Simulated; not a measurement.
# NaCl (Fm-3m): H_i (bond centre, by Cl), q = 0, part 2 of 2

One charge state (0) of a hydrogen interstitial in NaCl (Fm-3m), run in a cell of 54 host atoms with 1 H put in.

Plane-wave PAW DFT, PBEsol; relaxation and single points of a defect supercell.

So far: Set-up; Relaxing the atoms, PBEsol.

### 3. Single point

Level of this step: plane-wave PAW DFT, PBEsol; single point of a neutral defect supercell on the structure relaxed with PBEsol; PAW set soft_1.

Defect states can disperse in a cell of this size, so the energy is taken again at a 2×2×2 shifted mesh, on the relaxed structure. This run also reports how far each state near the gap is spread, and the spin density at the nuclei.

The sampling is now a 2×2×2 shifted mesh.

File q0_M1.point/input.yaml:

```yaml
crystal:
  checkpoint: "../q0_M1.relax.run"
  host: checkpoint
basis:
  ecutwfc: 420
  xc_grid: 2
hamiltonian:
  xc: pbesol
  pseudopotentials: { kind: paw, paw: { folder: soft_1 }, xc_functional: pbe }
kpoints:
  mp_grid: { grid: [2, 2, 2], shift: [0.5, 0.5, 0.5] }
magnetization:
  spin_polarized: true
  initial_magnetization: 1
  spin_locking: { lock_magnetization: hard }
scf:
  occupations: { method: fermi_dirac, width: 0.01 }
  max_iter: 80
output:
  forces: true
  eigenvalues: true
  charged_corrections:
    epsilon: 2.56
    static_epsilon: 6.02
    defect_position: [0.416667, 0.583333, 0.583333]
  eigenstates: { localisation: true }
  populations: true
  efg: {}
checkpoint:
  read: "../q0_M1.relax.run"
  write: "../q0_M1.point.run"
  compress: false
  write_wavefunctions: false
  write_every: 100000
```

Command:

```
dft run input.yaml --threads 4 --pin off --max-ram 7536MiB --backend cpu --events-out ev --progress --plain --runs-dir out
```

Numbers of over 12 decimals in the logs are rounded to 6 here.

Log:

```text
[...]
crystal.checkpoint: the structure is that of <dir>, a `relax` run, at its step 17: its result, under pbesol at a charge of 0 e; 55 atoms read, 0 with a starting moment; crystal.structure_sha256 for this input is
[...]
Crystal: 55 atoms, lattice volume = 1186.628 Å³
Basis set: ecut = 420 eV, 23289 PW (Γ), exchange–correlation on 160×160×160 points (8 copies of the dense FFT grid, shifted against one another)
Bands: 272, of which v1, the nominal top of the filled ones, is band 217 counted from 1 (216 counted from 0)
Symmetry: 1 space group operations
[...]
k-points: 4 of 8 (time reversal used)
[...]
Stability of the state it starts from, as read at its close in the collinear treatment: not read negative (Ritz values of 1 − χ₀K, real part plus size of imaginary part, from 0.97 to 1.5, by its mixing steps under no symmetry); [...]
Starting moments: Σ|m| = 1 μB on 55 of 55 sites; this step starts from the density that it was given
[...]
iter 1 solved again at ethr=2.44e-7 eV; its pass at ethr=3.10e-3 eV (dr2=1.06e-3 eV) is discarded
SCF iter   1: F=—  HF=-68600.957884 eV  |F-HF|=—  |Δ(HF+E_count)|=         —  Δρ=1.91e-4 (↑1.70e-4 ↓1.91e-4)  dr2=2.27e-3  dr2_m=2.30e-5  M=1.000 μB ∫|m|=1.056 μB  β_m=0.30  ethr=2.44e-7  ⟨swp⟩=9.2  Hψ=18134  notcnv=0  defer=21
eigensolver tolerance schedule calibrated: the retry pair's looser diagonalisation under-reported the residual by θ = 0.54 (0.13/decade); [...]
[...]
SCF iter   2: F=—  HF=-68600.957501 eV  |F-HF|=—  |Δ(HF+E_count)|=   3.84e-4  Δρ=1.21e-4 (↑1.07e-4 ↓1.21e-4)  dr2=8.68e-4  dr2_m=1.23e-5  M=1.000 μB ∫|m|=1.056 μB  β_m=0.53  ethr=2.44e-7  ⟨swp⟩=4.8  Hψ=3118  notcnv=0  defer=4
[...]
SCF iter   5: F=-68600.958268 eV  HF=-68600.958268 eV  |F-HF|=1.77e-8  |Δ(HF+E_count)|=   6.71e-7  Δρ=1.20e-6 (↑1.20e-6 ↓1.20e-6)  dr2=5.58e-8  dr2_m=4.38e-10  M=1.000 μB ∫|m|=1.056 μB  ethr=1.36e-11  ⟨swp⟩=13.1  Hψ=11989  notcnv=0
SCF 1 converged in 5 iterations: F = -68600.958268 eV  dr2 = 5.58e-8
[...]
SCF converged after 5 iterations
Magnetization: 1.0000 μB (217.0000 up, 216.0000 down)
Absolute magnetization: 1.0559 μB (∫|ρ↑−ρ↓|, with the PAW one-centre terms)
[...]
Per-site moments (μB) at R_I (Å): [(-4.911046406114172e-6, 1.154195), (1.6361753245369434e-5, 1.150251), (-4.9071200544530755e-6, 1.154165), [... 52 left out ...]
Free energy (F): -68600.958268 eV
[...]
Internal energy: -68600.958268 eV  (E = F + TS)
E sigma→0 (E₀):  -68600.958268 eV
Fermi energy:    3.896279 (↑ 4.724183, ↓ 2.992627) eV
[...]
--- Forces (eV/Å), atoms counted from 1 ---
  atom   1  Na    -0.00053720    -0.00000870     0.00003299
  atom   2  Cl     0.00041909     0.00037210     0.00039793
  [... 9 atoms left out ...]
  atom  12  Cl     0.00056437    -0.00030145    -0.00046898
  [... 3 atoms left out ...]
  atom  16  Cl     0.00058973    -0.00076106    -0.00042245
  [... 11 atoms left out ...]
  atom  28  Cl    -0.00280499    -0.00289637    -0.00287890
  atom  29  Na     0.00030951     0.00022912     0.00149312
  atom  30  Cl     0.00724776     0.00712995    -0.00436809
  [... 2 atoms left out ...]
  atom  33  Na     0.00037280     0.00170234     0.00021621
  [... 1 atom left out ...]
  atom  35  Na    -0.00418291     0.00266980     0.00275640
  [... 11 atoms left out ...]
  atom  47  Na     0.00262884    -0.00434611     0.00248366
  [... 3 atoms left out ...]
  atom  51  Na     0.00238465     0.00219749    -0.00379963
  [... 3 atoms left out ...]
  atom  55  H     -0.00243155    -0.00322418    -0.00361791
  max |Σ_I F_I| component: 9.75e-6 eV/Å
--- PAW observables at the nuclei: V_zz in 10²¹ V/m², potentials from the cell's mean, atoms counted from 1 ---
  [... 22 lines on atoms farther from the defect left out ...]
  atom  12  Cl V_zz =    +0.065590   η = 0.2230   by run symmetry: allowed
            electrostatic potential = -1772.602949 V   contact ρ = 24195.759863 e/Å³   contact ρ_s (e/Å³): all electrons -0.000938, valence -0.000972
  [... 6 lines on atoms farther from the defect left out ...]
  atom  16  Cl V_zz =    +0.065879   η = 0.2451   by run symmetry: allowed
[...]
atom  28  Cl V_zz =    +1.132682   η = 0.0010   by run symmetry: allowed
[...]
atom  29  Na V_zz =    -0.065042   η = 0.1413   by run symmetry: allowed
[...]
atom  30  Cl V_zz =    +1.175620   η = 0.0023   by run symmetry: allowed
[...]
atom  33  Na V_zz =    -0.064897   η = 0.1404   by run symmetry: allowed
[...]
atom  35  Na V_zz =    -0.103307   η = 0.0192   by run symmetry: allowed
[...]
atom  47  Na V_zz =    -0.103522   η = 0.0171   by run symmetry: allowed
[...]
atom  51  Na V_zz =    -0.103905   η = 0.0154   by run symmetry: allowed
[...]
atom  55  H  V_zz =    +0.003495   η = 0.1992   by run symmetry: allowed
[...]
--- Band table (eV; the first three rows and the last of 8) ---
[...]
[... further k-points left out ...]
--- Löwdin populations: 55 sites ---
  site symbol       q [e]    m [muB]
     0     Na      8.3133     0.0000
     1     Cl      7.6472     0.0000
  [... 9 atoms left out ...]
    11     Cl      7.6470     0.0000
  [... 3 atoms left out ...]
    15     Cl      7.6470     0.0000
  [... 11 atoms left out ...]
    27     Cl      7.6177     0.0576
    28     Na      8.3142     0.0007
    29     Cl      7.6168     0.0589
  [... 2 atoms left out ...]
    32     Na      8.3142     0.0007
  [... 1 atom left out ...]
    34     Na      8.3105     0.0007
  [... 11 atoms left out ...]
    46     Na      8.3105     0.0007
  [... 3 atoms left out ...]
    50     Na      8.3105     0.0007
  [... 3 atoms left out ...]
    54      H      1.1255     0.7325
  spilling = 0.002458 (of n_electrons = 433.000000)
```

It took 87 s on 4 threads of Intel Xeon Platinum 8375C at 2.90GHz (Ice Lake), shared host; peak memory 5.9 GiB.

Under PBEsol at a 2×2×2 shifted mesh the largest force component on this structure is 0.01 eV/Å.

States next to the filling edge at the first k-point, on the run's own zero (eigenstates.tsv). The participation number counts the atoms that a state is spread over, of 55; bands count from 0.

| spin | band | energy (eV) | occupation | participation | largest share on | share |
| --- | --- | --- | --- | --- | --- | --- |
| down | 210 | 0.938 | 1.00 | 22.5 | Cl4 | 0.07 |
| down | 211 | 0.968 | 1.00 | 30.8 | Cl22 | 0.04 |
| down | 212 | 1.014 | 1.00 | 29.7 | Cl10 | 0.05 |
| down | 213 | 1.014 | 1.00 | 29.7 | Cl26 | 0.05 |
| down | 214 | 1.138 | 1.00 | 29.8 | Cl4 | 0.04 |
| down | 215 | 1.138 | 1.00 | 29.8 | Cl20 | 0.04 |
| down | 216 | 4.840 | 0.00 | 2.9 | H55 | 0.57 |
| down | 217 | 6.548 | 0.00 | 53.1 | H55 | 0.03 |
| down | 218 | 7.703 | 0.00 | 53.6 | Na5 | 0.02 |
| down | 219 | 8.148 | 0.00 | 51.4 | Na35 | 0.03 |
| down | 220 | 8.148 | 0.00 | 51.4 | Na47 | 0.03 |
| up | 211 | 0.959 | 1.00 | 30.0 | Cl54 | 0.05 |
| up | 212 | 1.007 | 1.00 | 29.0 | Cl20 | 0.05 |
| up | 213 | 1.007 | 1.00 | 29.0 | Cl4 | 0.05 |
| up | 214 | 1.130 | 1.00 | 29.7 | Cl10 | 0.04 |
| up | 215 | 1.130 | 1.00 | 29.7 | Cl26 | 0.04 |
| up | 216 | 2.888 | 1.00 | 3.7 | H55 | 0.47 |
| up | 217 | 6.496 | 0.00 | 53.3 | Na3 | 0.02 |
| up | 218 | 7.691 | 0.00 | 53.8 | Na5 | 0.02 |
| up | 219 | 8.141 | 0.00 | 51.4 | Cl46 | 0.03 |
| up | 220 | 8.141 | 0.00 | 51.4 | Cl34 | 0.03 |
| up | 221 | 8.194 | 0.00 | 49.5 | Cl2 | 0.04 |

Under PBEsol at the first k-point of a 2×2×2 shifted mesh, the highest filled state is spin up, spread over 4 of 55 atoms, and the lowest empty one, 1.95 eV above it, is spin down, spread over 3 of 55 atoms.

Löwdin populations of the atoms near the centre, and their excess over far atoms of the same element, which can also hold differences between inequivalent host sites (the log counts sites from 0):

| atom | distance from the centre (Å) | electrons | excess |
| --- | --- | --- | --- |
| Na35 | 1.39 | 8.311 | -0.003 |
| Cl28 | 1.46 | 7.618 | -0.030 |
| H55 | 1.96 | 1.125 | - |
| Na47 | 3.12 | 8.311 | -0.003 |
| Na51 | 3.12 | 8.311 | -0.003 |
| Cl12 | 3.14 | 7.647 | 0.000 |
| Cl16 | 3.15 | 7.647 | 0.000 |
| Na29 | 3.17 | 8.314 | 0.001 |

The largest moments in the atoms' spheres: H55 0.62, Cl46 0.06, Cl34 0.06, Cl30 0.06, Cl28 0.06, Cl4 0.00 μB.

Isotropic hyperfine couplings from the contact spin densities (Fermi contact term with core polarisation, no dipolar part), the largest:

| atom | isotope | distance from the centre (Å) | contact spin density (e/Å³) | A (MHz) |
| --- | --- | --- | --- | --- |
| H55 | 1H | 1.96 | 1.79 | 1187.2 |
| Cl46 | 35Cl | 4.26 | 0.642 | 41.7 |
| Cl34 | 35Cl | 3.18 | 0.640 | 41.6 |
| Cl30 | 35Cl | 3.18 | 0.639 | 41.5 |
| Cl28 | 35Cl | 1.46 | 0.623 | 40.5 |
| Na9 | 23Na | 5.78 | 0.00734 | 1.3 |
| Na21 | 23Na | 4.22 | 0.00731 | 1.3 |
| Na25 | 23Na | 4.21 | 0.00731 | 1.3 |
| Na11 | 23Na | 6.41 | 0.00715 | 1.3 |
| Na15 | 23Na | 6.41 | 0.00715 | 1.3 |

### 4. A variation

The first relaxation is repeated from another random start, with a change in its input.

File q0_M1.try0/input.yaml:

```yaml
crystal:
  lattice:
    - [0.0, 8.4028819, 8.4028819]
    - [8.4028819, 0.0, 8.4028819]
    - [8.4028819, 8.4028819, 0.0]
  atoms:
    - { symbol: Na, position: [0.0, 0.0, 0.0] }
    - { symbol: Cl, position: [0.16666667, 0.16666667, 0.16666667] }
[... 9 atom lines left out ...]
    - { symbol: Cl, position: [0.16666667, 0.5, 0.83333333] }
[... 3 atom lines left out ...]
    - { symbol: Cl, position: [0.16666667, 0.83333333, 0.5] }
[... 11 atom lines left out ...]
    - { symbol: Cl, position: [0.5, 0.5, 0.5] }
    - { symbol: Na, position: [0.33333333, 0.33333333, 0.66666667] }
    - { symbol: Cl, position: [0.5, 0.5, 0.83333333] }
[... 2 atom lines left out ...]
    - { symbol: Na, position: [0.33333333, 0.66666667, 0.33333333] }
    - { symbol: Cl, position: [0.5, 0.83333333, 0.5] }
    - { symbol: Na, position: [0.33333333, 0.66666667, 0.66666667] }
[... 9 atom lines left out ...]
    - { symbol: Na, position: [0.66666667, 0.33333333, 0.33333333] }
[... 1 atom line left out ...]
    - { symbol: Na, position: [0.66666667, 0.33333333, 0.66666667] }
[... 3 atom lines left out ...]
    - { symbol: Na, position: [0.66666667, 0.66666667, 0.33333333] }
[... 3 atom lines left out ...]
    - { symbol: H, position: [0.416667, 0.583333, 0.583333] }
  host:
    repeats: [3, 3, 3]
    atoms:
      - { symbol: Na, position: [0.0, 0.0, 0.0] }
      - { symbol: Cl, position: [0.5, 0.5, 0.5] }
basis:
  ecutwfc: 420
  xc_grid: 2
hamiltonian:
  xc: pbesol
  pseudopotentials: { kind: paw, paw: { folder: soft_1 }, xc_functional: pbe }
kpoints:
  mp_grid: { grid: [1, 1, 1], shift: [0.25, 0.25, 0.25] }
magnetization:
  spin_polarized: true
  initial_magnetization: 1
  spin_locking: { lock_magnetization: hard }
scf:
  occupations: { method: fixed }
  max_iter: 80
output:
  forces: true
  charged_corrections:
    epsilon: 2.56
    static_epsilon: 6.02
    defect_position: [0.416667, 0.583333, 0.583333]
relax:
  f_tol: 0.05
  max_steps: 40
  random_displacement: { amplitude: 0.05, seed: 5231 }
```

Log:

```text
[...]
Crystal: 55 atoms, lattice volume = 1186.628 Å³
Basis set: ecut = 420 eV, 23289 PW (Γ), exchange–correlation on 160×160×160 points (8 copies of the dense FFT grid, shifted against one another)
Bands: 272, of which v1, the nominal top of the filled ones, is band 217 counted from 1 (216 counted from 0)
Symmetry: 1 space group operations
k-points: 1
[...]
Starting moments: Σ|m| = 1 μB on 55 of 55 sites
[...]
SCF iter   1: F=—  HF=-68625.174992 eV  |F-HF|=—  |Δ(HF+E_count)|=         —  Δρ=3.83e-2 (↑3.63e-2 ↓3.83e-2)  dr2=5.58e1  dr2_m=8.34e-2  M=1.000 μB ∫|m|=1.003 μB  β_m=0.30  ethr=3.10e-3  ⟨swp⟩=5.0  Hψ=1576  notcnv=0  defer=106
[...]
SCF iter   8: F=-68598.132290 eV  HF=-68598.132288 eV  |F-HF|=2.00e-6  |Δ(HF+E_count)|=   2.47e-5  Δρ=7.95e-6 (↑7.44e-6 ↓7.95e-6)  dr2=1.84e-6  dr2_m=4.61e-8  M=1.000 μB ∫|m|=1.044 μB  ethr=1.13e-8  ⟨swp⟩=4.0  Hψ=1542  notcnv=0
SCF 1 converged in 8 iterations: F = -68598.132290 eV  dr2 = 1.84e-6
[...]
relax step   1: F+E_penalty+E_count = -68598.13228961 eV  Δ(F+E_penalty+E_count) = +0.000e0 eV  max|allowed force component| = 6.129e0 eV/Å  Δτ_max = 0.0000 Å  (8 SCF iters, dr2 threshold 6.25e-5 eV, accepted)
[...]
relax step   2: F+E_penalty+E_count = -68599.29412908 eV  Δ(F+E_penalty+E_count) = -1.162e0 eV  max|allowed force component| = 3.391e0 eV/Å  Δτ_max = 0.1927 Å  (5 SCF iters, dr2 threshold 1.00e-4 eV, accepted)
[...]
[... 9 atoms left out ...]
  atom  12  Cl    -0.00294847     0.00102554     0.00107512
  [... 15 atoms left out ...]
  atom  28  Cl     0.00256415     0.00724833     0.00786309
  atom  29  Na     0.00163080     0.00557744    -0.00484415
  atom  30  Cl     0.00225630    -0.00306360    -0.00034269
  [... 2 atoms left out ...]
  atom  33  Na     0.00278262    -0.00356299     0.00399322
  atom  34  Cl     0.00774629    -0.00637699     0.00098248
  atom  35  Na     0.01028567    -0.00136301    -0.00342212
  [... 11 atoms left out ...]
  atom  47  Na    -0.00130860     0.00124906    -0.00147188
  [... 3 atoms left out ...]
  atom  51  Na    -0.00396523     0.00041201     0.00078139
  [... 3 atoms left out ...]
  atom  55  H     -0.02195603    -0.02033936    -0.01987712
  max |Σ_I F_I| component: 2.23e-5 eV/Å
--- Band table (eV) ---
[...]
--- Relaxed structure (16 steps of the walk, 16 accepted, 0 SCFs on fresh bases) ---
  F+E_penalty+E_count = -68600.68063374 eV   max|allowed force component| = 2.196e-2 eV/Å
  atoms:
    - { symbol: Na, position: [-0.002569, -0.000515, -0.000404] }
    - { symbol: Cl, position: [0.163891, 0.166136, 0.166219] }
    [... 9 atoms left out ...]
    - { symbol: Cl, position: [0.164344, 0.499830, 0.833273] }
    [... 15 atoms left out ...]
    - { symbol: Cl, position: [0.494449, 0.497143, 0.497228] }
    - { symbol: Na, position: [0.329893, 0.332309, 0.667129] }
    - { symbol: Cl, position: [0.494636, 0.496620, 0.842504] }
    [... 2 atoms left out ...]
    - { symbol: Na, position: [0.329937, 0.666972, 0.332312] }
    - { symbol: Cl, position: [0.494824, 0.841967, 0.496838] }
    - { symbol: Na, position: [0.331405, 0.666048, 0.666239] }
    [... 11 atoms left out ...]
    - { symbol: Na, position: [0.664186, 0.333199, 0.666596] }
    [... 3 atoms left out ...]
    - { symbol: Na, position: [0.664134, 0.666504, 0.333365] }
    [... 3 atoms left out ...]
    - { symbol: H, position: [0.582998, 0.584795, 0.585488] }
[key lines of the parts left out:]
SCF converged after 7 iterations
Magnetization: 1.0000 μB (217.0000 up, 216.0000 down)
Free energy (F): -68600.680634 eV
Fermi energy:    2.869291 (↑ 2.869291, ↓ 1.148214) eV
```

It took 3.5 min on 4 threads; peak memory 3.2 GiB; 14 min of CPU time.

What was changed: loose forces. The energy moves by 1.2 meV alone, so this change doesn't matter here.

From the caveats of place-levels on the PBEsol run of this state at a 2×2×2 shifted mesh, each cut to its opening words:

- charge 0 (1 μB): its alignment with the host at atomic sites is doubtful: the cell is too small to show whether the defect's potential has decayed: take a larger one
- charge 0 (1 μB): flagged: stability check not made

### 5. What came out

```
charge                                                                 : 0
total moment                                                           : 1.00 μB, locked in the input
energy gained in the first finished relaxation of this state as set up : 2.87 eV, from the start as set up
largest displacement from the places given at the start                : 1.95 Å
neighbours of H55                                                      : Na 2.42, Na 2.43, Na 2.43, Na 2.43, Cl 2.51, Cl 2.51, Cl 2.51, Cl 2.52 Å
highest filled state at the first k-point                              : spin up, spread over 4 of 55 atoms
lowest empty state at the first k-point                                : 1.95 eV above it, spin down, spread over 3 of 55 atoms
largest moment in an atom's sphere                                     : 0.62 μB on H55
largest contact hyperfine coupling                                     : 1187 MHz (1H, H55)
```

At charge 0 the cell relaxes by 2.87 eV from its start (a figure that depends in part on that start) in its first finished relaxation; after the last one (PBEsol) atoms stand up to 1.95 Å from the places given at the start; at the first k-point the highest filled state is spread over 4 of 55 atoms and the lowest empty one lies 1.95 eV above it. place-levels (PBEsol) holds charge 0 at 1 μB, and puts (+1/0) at 3.46 eV (no change of the lowest state) and (0/−1) at 3.40 eV (no change of the lowest state) above the valence top, with a gap of 5.01 eV. The energy fell by 2.868 eV from the randomly displaced start; against the sites as typed, H55 ends farthest off, by 1.95 Å, once the mean shift is taken out. H55 ends 1.96 Å from where it was put, so the defect's name tells the start alone. Keep in mind: PBEsol makes the gap too small and tends to spread out bound carriers.

[Logs are printed without paths, hosts, clocks, repeated set-up lines and the standing remarks that a program may print on its own settings, such as how far it seeks lower states.]

[Hosts, paths, dates, database ids (printed as entryN), source tags and the programs' standing remarks are cut or masked in the printed files.]

[A defect's name tells the site on which it was built; relaxed atoms can leave that site.]

[For some hosts the program warned that the k-mesh of the response run may be too coarse for force constants and the static dielectric constant; such warnings are not shown here.]
